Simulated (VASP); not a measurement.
# The band gap of wurtzite ZnO from an r²SCAN hybrid with exact-exchange share 1/ε∞

Semilocal density functionals give zinc oxide far too small a gap, and a hybrid functional repairs part of this at a much higher cost. Anyone planning defect or interface calculations on ZnO would like to know, before paying for an r²SCAN hybrid, what gap it will give and whether that gap is close enough to the measured one. If a PBE hybrid has already been run, the first answer takes a few lines of arithmetic.

## From screened exchange to a straight line

In the static form of GW known as COHSEX, exchange acts through the screened Coulomb interaction. At long range in an insulator this is the bare interaction divided by the electronic dielectric constant ε∞. A global hybrid has one fixed share α of bare exchange at all distances, so matching the long range suggests

α = 1/ε∞

This is the first approximation: at short range screening is weaker, and the semilocal remainder has to stand in for the missing exchange.

The hybrid's exchange–correlation energy is

E_xc = α E_x(exact) + (1 − α) E_x(semilocal) + E_c(semilocal)

With the orbitals held fixed, the gap is linear in α. Letting them relax bends the line slightly, and neglecting this is the second approximation.

At α = 1 no semilocal exchange is left. Hybrids built on PBE and on r²SCAN then differ only in correlation, and the third approximation gives them the same end point E₁. The PBE line fixes it:

S_PBE = [E_PBE(α_P) − E_PBE] / α_P

E₁ = E_PBE + S_PBE

The r²SCAN line runs from its own gap E_r to the same end:

E_r(α) = E_r + α (E₁ − E_r)

## The numbers for ZnO

The crystal is wurtzite, with a direct gap at the zone centre.

| quantity | symbol | value | unit | origin |
| --- | --- | --- | --- | --- |
| k-point mesh of the calculation | k | 5×5×3 | – | setting of the run |
| k meshes: PBE, r²SCAN, PBE hybrid | k' | 5×5×3; 5×5×3; 5×5×3 | – | settings of the runs |
| band edges (direct gap): valence top, conduction bottom (fractional k) | k_v, k_c | (0, 0, 0), (0, 0, 0) | – | computed [1] |
| PBE gap | E_PBE | 0.7851 | eV | computed [1] |
| share of exact exchange in the PBE hybrid | α_P | 0.171 | – | setting of the run |
| gap of that hybrid | E_PBE(α_P) | 2.408 | eV | computed [2] |
| r²SCAN gap (generalised Kohn-Sham) | E_r | 1.229 | eV | computed [3] |
| share in the r²SCAN hybrid, set to 1/ε∞ of a field-response run | α | 0.171 | – | setting of the run |

[1] Computed: VASP 6.6.1, plane waves and PAW, Kohn-Sham DFT, PBE.

[2] Computed: VASP 6.6.1, plane waves and PAW, Kohn-Sham DFT, PBE-EpsX.

[3] Computed: VASP 6.6.1, plane waves and PAW, Kohn-Sham DFT, r2SCAN.

Taken to the three figures given, the share corresponds to a dielectric constant of about

ε∞ = 1/α = 1/0.1710 = 5.85

The slope of the PBE line is

S_PBE = (2.408 eV − 0.7851 eV) / 0.1710 = 9.491 eV

and its end point is

E₁ = 0.7851 eV + 9.491 eV = 10.28 eV

This is the gap of a crystal with wholly unscreened exchange, useful only as an anchor for the second line. The slope of that line is

S_r = E₁ − E_r = 10.28 eV − 1.229 eV = 9.051 eV

and the predicted gap of the r²SCAN hybrid is

E_r(α) = 1.229 eV + 0.1710 × 9.051 eV = 2.777 eV

Two variants help in judging this. Keeping PBE's steeper slope would give

E_r′(α) = 1.229 eV + 0.1710 × 9.491 eV = 2.852 eV

The PBE line at the same share gives

E_PBE(α) = 0.7851 eV + 0.1710 × 9.491 eV = 2.408 eV

which merely returns the input, as it must.

Finally, the share at which a PBE hybrid would reach the plain r²SCAN gap is

α_eq = (1.229 eV − 0.7851 eV) / 9.491 eV = 0.047

For this gap, going from PBE to r²SCAN is worth about five per cent of exact exchange.

| quantity | estimate | reference | unit | estimate less reference |
| --- | --- | --- | --- | --- |
| predicted gap, against the self-consistent r²SCAN hybrid | 2.777 | 2.781 (a) | eV | −0.0040 (−0.1 %) |
| with PBE's slope, same reference | 2.852 | 2.781 (a) | eV | +0.071 (+2.6 %) |
| gap, against measurement (literature experimental gap) | 2.777 | 3.37 (b) | eV | −0.593 (−17.6 %) |
| PBE hybrid at the same share, beside the same measurement | 2.408 | 3.37 (b) | eV | −0.962 (−29 %) |

(a) Full calculation: VASP 6.6.1, plane waves and PAW, Kohn-Sham DFT, r2SCAN-EpsX.

(b) Measured: "Electronic structure of alkaline earth and post-transition metal oxides" (2009, arXiv:0908.1581); Literature value based on experiment; another listed experimental value is 3.3 eV.

## What the close agreement tests

The prediction falls 4 meV below the self-consistent r²SCAN hybrid. Much of that success was already in the input, because the PBE hybrid was run at the same share. Both lines can be written as

E_PBE(α) = (1 − α) E_PBE + α E₁

E_r(α) = (1 − α) E_r + α E₁

and subtraction removes the distant end point:

E_r(α) − E_PBE(α) = (1 − α) (E_r − E_PBE)

The long extrapolation to 10.28 eV therefore does no harm here. What is tested is whether r²SCAN's head start of 0.444 eV fades in proportion to the semilocal exchange that is removed. The line leaves about 0.37 eV of it, and the full calculation leaves 4 meV more. Had the head start come from correlation alone, it would have survived whole, as in the variant with PBE's slope, which is 0.071 eV too high. The head start thus behaves almost entirely as an exchange effect. A small part from correlation, or orbital relaxation that differs slightly between the two hybrids, could each account for the last 4 meV.

Both hybrids use the same k mesh. Unscreened exchange converges slowly with that mesh, but the error enters both alike, so the agreement is no evidence of convergence.

## Why measurement lies higher

The experimental reference, 3.37 eV, is a literature value quoted in "Electronic structure of alkaline earth and post-transition metal oxides" (arXiv:0908.1581), which also lists 3.3 eV. The prediction is 0.593 eV below the first value, and choosing the second would remove only about a tenth of the miss. Lattice vibrations lower a measured gap, and exciton binding lowers an optical one. Correcting for either would raise the target and widen the miss.

The share itself is the likely main cause. A semilocal calculation with too small a gap makes the electrons too easy to polarise, so ε∞ comes out too large and α too small. With a slope of about 9 eV, closing the miss needs roughly 0.07 more exact exchange, a share near 0.24, or an ε∞ a little above 4. This is an argument from sign and size, not a proof. The r²SCAN starting point makes up for part of the low share: it recovers about 0.37 eV of the PBE hybrid's 0.962 eV shortfall.

The recipe fails more badly where the semilocal gap closes, since ε∞ then loses its meaning as a guide to the share. It is also ambiguous at an interface between materials with different dielectric constants.

## Using the number

As a forecast of what the r²SCAN hybrid will print, 2.78 eV is good enough to decide whether the run is worth making. As a property of ZnO it is not. A gap of 2.8 eV would have the crystal absorb violet light, whereas real ZnO is transparent through the visible and absorbs in the near ultraviolet. A window layer or an ultraviolet detector can't be designed with an error of 0.6 eV.

For defect levels, where the host gap should be right to about 0.1 eV, the slope is the more useful result: the share must be fixed to about 0.01. A share near 0.24 is a sensible first trial, to be confirmed by one self-consistent run. It would then be a value fitted to the measured gap, and that gap could no longer count as a prediction.

Wall times in the study that this comes from, which may hold more runs than are used here (VASP, SCF and bands, ZnO, 4 atoms, k-mesh 5×5×3, cutoff 520 eV), all on 8 MPI ranks of Intel Xeon Platinum 8488C (Sapphire Rapids), shared host:

| level | runs | wall time |
| --- | --- | --- |
| PBE | 1 | 14 s |
| r2SCAN | 1 | 38 s |
| – | 2 | 8.6 to 9.4 min each |

[Starting structures of one or more of these runs were taken from the Crystallography Open Database.]
